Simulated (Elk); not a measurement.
**ZnS: what the settings do to the optical spectrum**

How far do the settings move the optical read-outs of ZnS? The cell comes from an older database entry, whose edges can differ from later determinations, mostly by under a per cent.

Calculated with Elk 11.2.3 (patched build); DFT, PBE, all-electron APW+lo, Dirac cores, scalar-relativistic bands, independent-particle optical response without local fields.

The database entry behind the starting cell differs from later determinations by our own check (about 0.1 % short), so it need not match the best structure at ambient conditions.

### Step 1. The structure

Symmetry: F-43m, No. 216, cubic system. The conventional cell has a = 5.404 Å, b = 5.404 Å, c = 5.404 Å, α = 90.00°, β = 90.00°, γ = 90.00°. Nearest to Zn lie 4 S at 2.34 Å. Nearest to S lie 4 Zn at 2.34 Å. Farther neighbours and most contacts between anions are not listed.

### Step 2. Ground state

The self-consistent density comes first; it also tells whether there is a gap, which decides the occupations and the need for a Drude term.

This step: DFT, PBE, all-electron APW+lo, Dirac cores, scalar-relativistic bands, ground state (Elk 11.2.3 (patched build)).

elk.in reads:

```
tasks
  0
  120

xctype
  20

nempty
  12

lorbcnd
  .true.

rgkmax
  7.0

swidth
  0.0018375

maxscl
  100

epsengy
  1e-05

sppath
  './'

avec
  0.000000000000 5.106039988739 5.106039988739
  5.106039988739 0.000000000000 5.106039988739
  5.106039988739 5.106039988739 0.000000000000

atoms
  2
  'Zn.in'
  1
  0.750000000000 0.750000000000 0.750000000000   0.000 0.000 0.000
  'S.in'
  1
  0.000000000000 0.000000000000 0.000000000000   0.000 0.000 0.000

ngridk
  11 11 11
```

Command:

```
$ OMP_NUM_THREADS=4 elk
```

Numbers of over 12 decimals in the logs are rounded to 6 here.

The program printed:

```text
┌─────────────────────────┐
│ Elk code version 11.2.3 │
└─────────────────────────┘

All units are atomic (Hartree, Bohr, etc.)

┌─────────────────────────────────────────────────┐
│ Ground-state run starting from atomic densities │
└─────────────────────────────────────────────────┘

Lattice vectors :
   0.000000000       5.106039989       5.106039989
   5.106039989       0.000000000       5.106039989
   5.106039989       5.106039989       0.000000000

Reciprocal lattice vectors :
 -0.6152698883      0.6152698883      0.6152698883
[...]
species : 1 (Zn)
   atom 1                    :    28.72708664     (  0.1650739348E-03)
  species : 2 (S)
   atom 1                    :    14.25032885     (  0.1456456761E-03)
 total in muffin-tins        :    42.97741549
 total calculated charge     :    46.00004182
 total charge                :    46.00000000
 error                       :   0.4182293267E-04

┌──────────────────────────────┐
│ Self-consistent loop stopped │
└──────────────────────────────┘

Warning : core states of species 1 leak from the muffin-tin :   0.1650739348E-03

Warning : core states of species 2 leak from the muffin-tin :   0.1456456761E-03

Wrote STATE.OUT
[key lines of the parts left out:]
total energy                :     -2195.3665161443
```

Run time: 15 s. Hardware: 4 threads of Intel Xeon Platinum 8488C (Sapphire Rapids), shared host; peak memory 0.12 GiB.

Read-outs, printed or worked out from the files:

```
total energy           : -2195 Ha
Fermi energy           : 4.335 eV
DOS at the Fermi level : 2.01e-9 states/eV/cell
gap on the k-mesh      : 2.104 eV
direct gap on the mesh : 2.104 eV
```

There is a gap, 2.10 eV on this mesh (points off the mesh can give less), so no carriers' term is needed.

### Step 3. Independent particles

With the density converged, the vertical transitions are summed over the zone.

This step: DFT, PBE, all-electron APW+lo, Dirac cores, scalar-relativistic bands, independent-particle optical response without local fields (Elk 11.2.3 (patched build)).

Edit elk.in of step 2 so:

```diff
@@ -1,4 +1,6 @@
 tasks
-  0
-  120
+  121
+
+optcomp
+  1 1
 
@@ -17,9 +19,7 @@
 swidth
-  0.0018375
+  0.0055124
 
-maxscl
-  100
-
-epsengy
-  1e-05
+wplot
+  400 100 0
+  0.0 0.51449
```

Command:

```
$ OMP_NUM_THREADS=4 elk
```

The program printed:

```text
┌─────────────────────────────────┐
│ Elk code version 11.2.3 started │
└─────────────────────────────────┘

Info(readinput): the functional depends on the density's gradient
 muffin-tin radial points multiplied by    2.00000
 (not where nrmtscf is given)

┌────────────────────┐
│ Current task : 121 │
└────────────────────┘
Info(checkmt): changed muffin-tin radius of species 1 (Zn) from   2.4000 to   2.2810
Info(checkmt): changed muffin-tin radius of species 2 (S) from   2.2000 to   2.0909

Info(findsymcrys): atomic basis shift (lattice) :
  0.2500000000      0.2500000000      0.2500000000
See GEOMETRY.OUT for new atomic positions

Info(dielectric):
 dielectric tensor written to EPSILON_ij.OUT
 optical conductivity written to SIGMA_ij.OUT
 for components
  i = 1, j = 1

┌──────────────────┐
│ Elk code stopped │
└──────────────────┘
```

It took 1.6 s on 4 threads; peak memory 0.04 GiB.

Read-outs, printed or worked out from the files:

```
electronic dielectric constant ε∞, mean over x, y and z (by symmetry where fewer were run) : 6.166
main peak of Im epsilon, first axis                                                        : 5.940 eV
```

Values under the direct gap are tails of Lorentzian lines. The Im ε, E ∥ x by photon energy; read off at these points:

| photon energy (eV) | Im ε, E ∥ x |
| --- | --- |
| 0.00 | 0 |
| 0.50 | 0.0278 |
| 1.00 | 0.0622 |
| 1.50 | 0.122 |
| 2.00 | 0.455 |
| 2.50 | 0.697 |
| 3.00 | 1.24 |
| 3.50 | 1.96 |
| 4.00 | 4.66 |
| 4.50 | 5.68 |
| 4.69 | 6.83 |
| 5.00 | 5.17 |
| 5.50 | 8.24 |
| 6.00 | 12.5 |
| 6.50 | 11.5 |
| 7.00 | 6.02 |
| 7.50 | 8.77 |
| 8.00 | 7.80 |
| 8.50 | 4.96 |
| 9.00 | 3.38 |
| 9.50 | 3.16 |
| 10.00 | 2.50 |
| 10.50 | 2.80 |
| 11.00 | 1.92 |
| 11.50 | 1.62 |
| 12.00 | 1.55 |
| 12.50 | 1.34 |
| 13.00 | 1.15 |
| 13.50 | 0.983 |

The most distinct maxima of the Im ε, E ∥ x lie at 4.69, 5.95 and 7.52 eV, the highest at 5.95 eV. 

### Step 4. RPA with local fields with scissors of 1.5 eV

The induced potential is part of this response.

This step: DFT, PBE, all-electron APW+lo, Dirac cores, scalar-relativistic bands, RPA, optical limit (Elk 11.2.3 (patched build)).

Edit elk.in of step 3 so:

```diff
@@ -1,3 +1,9 @@
 tasks
-  121
+  320
+
+fxctype
+  1
+
+gmaxrf
+  2.0
 
@@ -25,2 +31,5 @@
 
+scissor
+  0.055124
+
 sppath
```

Command:

```
$ OMP_NUM_THREADS=4 elk
```

The program printed:

```text
┌─────────────────────────────────┐
│ Elk code version 11.2.3 started │
└─────────────────────────────────┘

Info(readinput): the functional depends on the density's gradient
 muffin-tin radial points multiplied by    2.00000
 (not where nrmtscf is given)

┌────────────────────┐
│ Current task : 320 │
└────────────────────┘
Info(checkmt): changed muffin-tin radius of species 1 (Zn) from   2.4000 to   2.2810
Info(checkmt): changed muffin-tin radius of species 2 (S) from   2.2000 to   2.0909

Info(findsymcrys): atomic basis shift (lattice) :
  0.2500000000      0.2500000000      0.2500000000
See GEOMETRY.OUT for new atomic positions

Info(tddftlr):
 Dielectric tensor written to EPSILON_TDDFT_ij.OUT
 Inverse written to EPSINV_TDDFT_ij.OUT
 Macroscopic part written to EPSM_TDDFT_ij.OUT
 for components
  i = 1, j = 1

 Faraday angle parameters Δδ and Δβ written to FARADAY.OUT
 MOKE Kerr angle written to KERR_TDDFT.OUT
 Magnetic linear dichroism (MLD) spectrum written to MLD.OUT

 Note that the q-vector is zero and therefore the head of the
 tensor is a 3 × 3 matrix and the wings are 3 × ngrf matrices

┌──────────────────┐
│ Elk code stopped │
└──────────────────┘
```

Run time: 1.8 min. Hardware: 4 threads; peak memory 0.06 GiB; 6.6 min of CPU time.

This step gave:

| Item | Value |
| --- | --- |
| electronic dielectric constant ε∞, mean over x, y and z (by symmetry where fewer were run) | 4.687 |
| main peak of Im epsilon, first axis | 7.454 eV |

The runs together. Im ε against photon energy; read off at these points:

| photon energy (eV) | base run | RPA with local fields with scissors of 1.5 eV |
| --- | --- | --- |
| 0.00 | 0 | - |
| 0.50 | 0.0278 | 0.0105 |
| 1.00 | 0.0622 | 0.0219 |
| 1.50 | 0.122 | 0.0355 |
| 2.00 | 0.455 | 0.0532 |
| 2.50 | 0.697 | 0.0799 |
| 3.00 | 1.24 | 0.134 |
| 3.50 | 1.96 | 0.471 |
| 4.00 | 4.66 | 0.707 |
| 4.50 | 5.68 | 1.25 |
| 4.69 | 6.83 | 1.47 |
| 5.00 | 5.17 | 1.95 |
| 5.50 | 8.24 | 4.54 |
| 6.00 | 12.5 | 5.32 |
| 6.50 | 11.5 | 4.89 |
| 7.00 | 6.02 | 6.83 |
| 7.50 | 8.77 | 9.86 |
| 8.00 | 7.80 | 9.51 |
| 8.50 | 4.96 | 4.57 |
| 9.00 | 3.38 | 5.60 |
| 9.50 | 3.16 | 6.39 |
| 10.00 | 2.50 | 4.64 |
| 10.50 | 2.80 | 3.51 |
| 11.00 | 1.92 | 3.43 |
| 11.50 | 1.62 | 2.48 |
| 12.00 | 1.55 | 2.47 |
| 12.50 | 1.34 | 2.15 |
| 13.00 | 1.15 | 1.76 |
| 13.50 | 0.983 | 1.56 |

ε∞ goes from 6.17 to 4.69 and the main peak goes from 5.94 to 7.45 eV, at 7.2 times the base run's time with the bands' step included (this step alone took 1.8 min, against 1.6 s). Kernel and scissors change together here, so their effects are mixed.

### Step 5. RPA with local fields with scissors of 2 eV

Local fields let the induced charge screen the field inside the cell, which as a rule lowers ε, most along directions where the density is uneven.

Edit elk.in of step 4 so:

```diff
@@ -32,3 +32,3 @@
 scissor
-  0.055124
+  0.073499
```

Command:

```
$ OMP_NUM_THREADS=4 elk
```

The program printed:

```text
┌─────────────────────────────────┐
│ Elk code version 11.2.3 started │
└─────────────────────────────────┘

Info(readinput): the functional depends on the density's gradient
 muffin-tin radial points multiplied by    2.00000
 (not where nrmtscf is given)

┌────────────────────┐
│ Current task : 320 │
└────────────────────┘
Info(checkmt): changed muffin-tin radius of species 1 (Zn) from   2.4000 to   2.2810
Info(checkmt): changed muffin-tin radius of species 2 (S) from   2.2000 to   2.0909

Info(findsymcrys): atomic basis shift (lattice) :
  0.2500000000      0.2500000000      0.2500000000
See GEOMETRY.OUT for new atomic positions

Info(tddftlr):
 Dielectric tensor written to EPSILON_TDDFT_ij.OUT
 Inverse written to EPSINV_TDDFT_ij.OUT
 Macroscopic part written to EPSM_TDDFT_ij.OUT
 for components
  i = 1, j = 1

 Faraday angle parameters Δδ and Δβ written to FARADAY.OUT
 MOKE Kerr angle written to KERR_TDDFT.OUT
 Magnetic linear dichroism (MLD) spectrum written to MLD.OUT

 Note that the q-vector is zero and therefore the head of the
 tensor is a 3 × 3 matrix and the wings are 3 × ngrf matrices

┌──────────────────┐
│ Elk code stopped │
└──────────────────┘
```

Elapsed: 1.8 min, on 4 threads; peak memory 0.06 GiB; 6.7 min of CPU time.

Read-outs, printed or worked out from the files:

* electronic dielectric constant ε∞, mean over x, y and z (by symmetry where fewer were run): 4.470
* main peak of Im epsilon, first axis: 7.953 eV

The runs together. The Im ε by photon energy; read off at these points:

| photon energy (eV) | base run | RPA with local fields with scissors of 2 eV |
| --- | --- | --- |
| 0.00 | 0 | - |
| 0.50 | 0.0278 | 0.00838 |
| 1.00 | 0.0622 | 0.0173 |
| 1.50 | 0.122 | 0.0276 |
| 2.00 | 0.455 | 0.0402 |
| 2.50 | 0.697 | 0.0572 |
| 3.00 | 1.24 | 0.0834 |
| 3.50 | 1.96 | 0.137 |
| 4.00 | 4.66 | 0.474 |
| 4.50 | 5.68 | 0.710 |
| 4.69 | 6.83 | 1.59 |
| 5.00 | 5.17 | 1.25 |
| 5.50 | 8.24 | 1.95 |
| 6.00 | 12.5 | 4.53 |
| 6.50 | 11.5 | 5.32 |
| 7.00 | 6.02 | 4.89 |
| 7.50 | 8.77 | 6.83 |
| 8.00 | 7.80 | 9.86 |
| 8.50 | 4.96 | 9.53 |
| 9.00 | 3.38 | 4.58 |
| 9.50 | 3.16 | 5.60 |
| 10.00 | 2.50 | 6.41 |
| 10.50 | 2.80 | 4.66 |
| 11.00 | 1.92 | 3.54 |
| 11.50 | 1.62 | 3.44 |
| 12.00 | 1.55 | 2.49 |
| 12.50 | 1.34 | 2.48 |
| 13.00 | 1.15 | 2.16 |
| 13.50 | 0.983 | 1.77 |

ε∞ goes from 6.17 to 4.47 and the main peak goes from 5.94 to 7.95 eV, at 7.4 times the base run's time with the bands' step included (this step alone took 1.8 min, against 1.6 s). Kernel and scissors change together here, so their effects are mixed.

### Step 6. RPA with local fields with scissors of 3 eV

Edit elk.in of step 5 so:

```diff
@@ -32,3 +32,3 @@
 scissor
-  0.073499
+  0.110248
```

Command:

```
$ OMP_NUM_THREADS=4 elk
```

The program printed:

```text
┌─────────────────────────────────┐
│ Elk code version 11.2.3 started │
└─────────────────────────────────┘

Info(readinput): the functional depends on the density's gradient
 muffin-tin radial points multiplied by    2.00000
 (not where nrmtscf is given)

┌────────────────────┐
│ Current task : 320 │
└────────────────────┘
Info(checkmt): changed muffin-tin radius of species 1 (Zn) from   2.4000 to   2.2810
Info(checkmt): changed muffin-tin radius of species 2 (S) from   2.2000 to   2.0909

Info(findsymcrys): atomic basis shift (lattice) :
  0.2500000000      0.2500000000      0.2500000000
See GEOMETRY.OUT for new atomic positions

Info(tddftlr):
 Dielectric tensor written to EPSILON_TDDFT_ij.OUT
 Inverse written to EPSINV_TDDFT_ij.OUT
 Macroscopic part written to EPSM_TDDFT_ij.OUT
 for components
  i = 1, j = 1

 Faraday angle parameters Δδ and Δβ written to FARADAY.OUT
 MOKE Kerr angle written to KERR_TDDFT.OUT
 Magnetic linear dichroism (MLD) spectrum written to MLD.OUT

 Note that the q-vector is zero and therefore the head of the
 tensor is a 3 × 3 matrix and the wings are 3 × ngrf matrices

┌──────────────────┐
│ Elk code stopped │
└──────────────────┘
```

It took 2 min on 4 threads; peak memory 0.06 GiB.

This step gave:

* electronic dielectric constant ε∞, mean over x, y and z (by symmetry where fewer were run): 4.111
* main peak of Im epsilon, first axis: 8.954 eV

The runs together. Im ε against photon energy; read off at these points:

| photon energy (eV) | base run | RPA with local fields with scissors of 3 eV |
| --- | --- | --- |
| 0.00 | 0 | - |
| 0.50 | 0.0278 | 0.00564 |
| 1.00 | 0.0622 | 0.0115 |
| 1.50 | 0.122 | 0.0180 |
| 2.00 | 0.455 | 0.0255 |
| 2.50 | 0.697 | 0.0346 |
| 3.00 | 1.24 | 0.0463 |
| 3.50 | 1.96 | 0.0625 |
| 4.00 | 4.66 | 0.0880 |
| 4.50 | 5.68 | 0.141 |
| 4.69 | 6.83 | 0.186 |
| 5.00 | 5.17 | 0.478 |
| 5.50 | 8.24 | 0.711 |
| 6.00 | 12.5 | 1.26 |
| 6.50 | 11.5 | 1.96 |
| 7.00 | 6.02 | 4.55 |
| 7.50 | 8.77 | 5.33 |
| 8.00 | 7.80 | 4.90 |
| 8.50 | 4.96 | 6.84 |
| 9.00 | 3.38 | 9.88 |
| 9.50 | 3.16 | 9.54 |
| 10.00 | 2.50 | 4.59 |
| 10.50 | 2.80 | 5.62 |
| 11.00 | 1.92 | 6.43 |
| 11.50 | 1.62 | 4.68 |
| 12.00 | 1.55 | 3.56 |
| 12.50 | 1.34 | 3.47 |
| 13.00 | 1.15 | 2.50 |
| 13.50 | 0.983 | 2.50 |

ε∞ goes from 6.17 to 4.11 and the main peak goes from 5.94 to 8.95 eV, at 8.0 times the base run's time with the bands' step included (this step alone took 2 min, against 1.6 s). Kernel and scissors change together here, so their effects are mixed.

### Step 7. Cost and result

Times include the step that made the bands; memory is that of the last step alone.

Times are for 4 threads of Intel Xeon Platinum 8488C (Sapphire Rapids), shared host. The runs compared:

| no. | run | electronic dielectric constant ε∞, mean over x, y and z (by symmetry where fewer were run) | main peak of Im epsilon, first axis (eV) | time | memory (GiB) |
| --- | --- | --- | --- | --- | --- |
| 1 | independent particles | 6.166 | 5.940 | 17 s | 0.04 |
| 2 | RPA with local fields with scissors of 1.5 eV | 4.687 | 7.454 | 2 min | 0.06 |
| 3 | RPA with local fields with scissors of 2 eV | 4.470 | 7.953 | 2.1 min | 0.06 |
| 4 | RPA with local fields with scissors of 3 eV | 4.111 | 8.954 | 2.3 min | 0.06 |

### Step 8. Summary of results

| Item | Value |
| --- | --- |
| electronic dielectric constant ε∞, mean over x, y and z (by symmetry where fewer were run) (independent particles) | 6.17 |
| main peak of Im epsilon, first axis | 5.94 eV |

What this shows: ε∞ moves most in “RPA with local fields with scissors of 3 eV” (-33 %), “RPA with local fields with scissors of 2 eV” (-27 %) and “RPA with local fields with scissors of 1.5 eV” (-24 %). On the mesh the gap is 2.10 eV and the least direct gap 2.10 eV. Across the runs of step 7 the electronic dielectric constant ε∞, mean over x, y and z (by symmetry where fewer were run) runs from 4.11 (RPA with local fields with scissors of 3 eV) to 6.17 (independent particles), while the wall time spans a factor of 8.0. In the base spectrum excitons and phonon-assisted transitions are missing, and so are local fields; PBE gaps are as a rule too small, which pulls the onset down and ε∞ up. The sum runs over mesh points, so small or evenly spaced maxima can still be ripples of the mesh.

[Machine, clock and banner lines and Python warnings are left out of the logs.]

[Logs are printed without paths, hosts, clocks, repeated set-up lines and the standing remarks that a program may print on its own settings, such as how far it seeks lower states.]

[Hosts, paths, dates, database ids (printed as entryN), source tags and the programs' standing remarks are cut or masked in the printed files.]
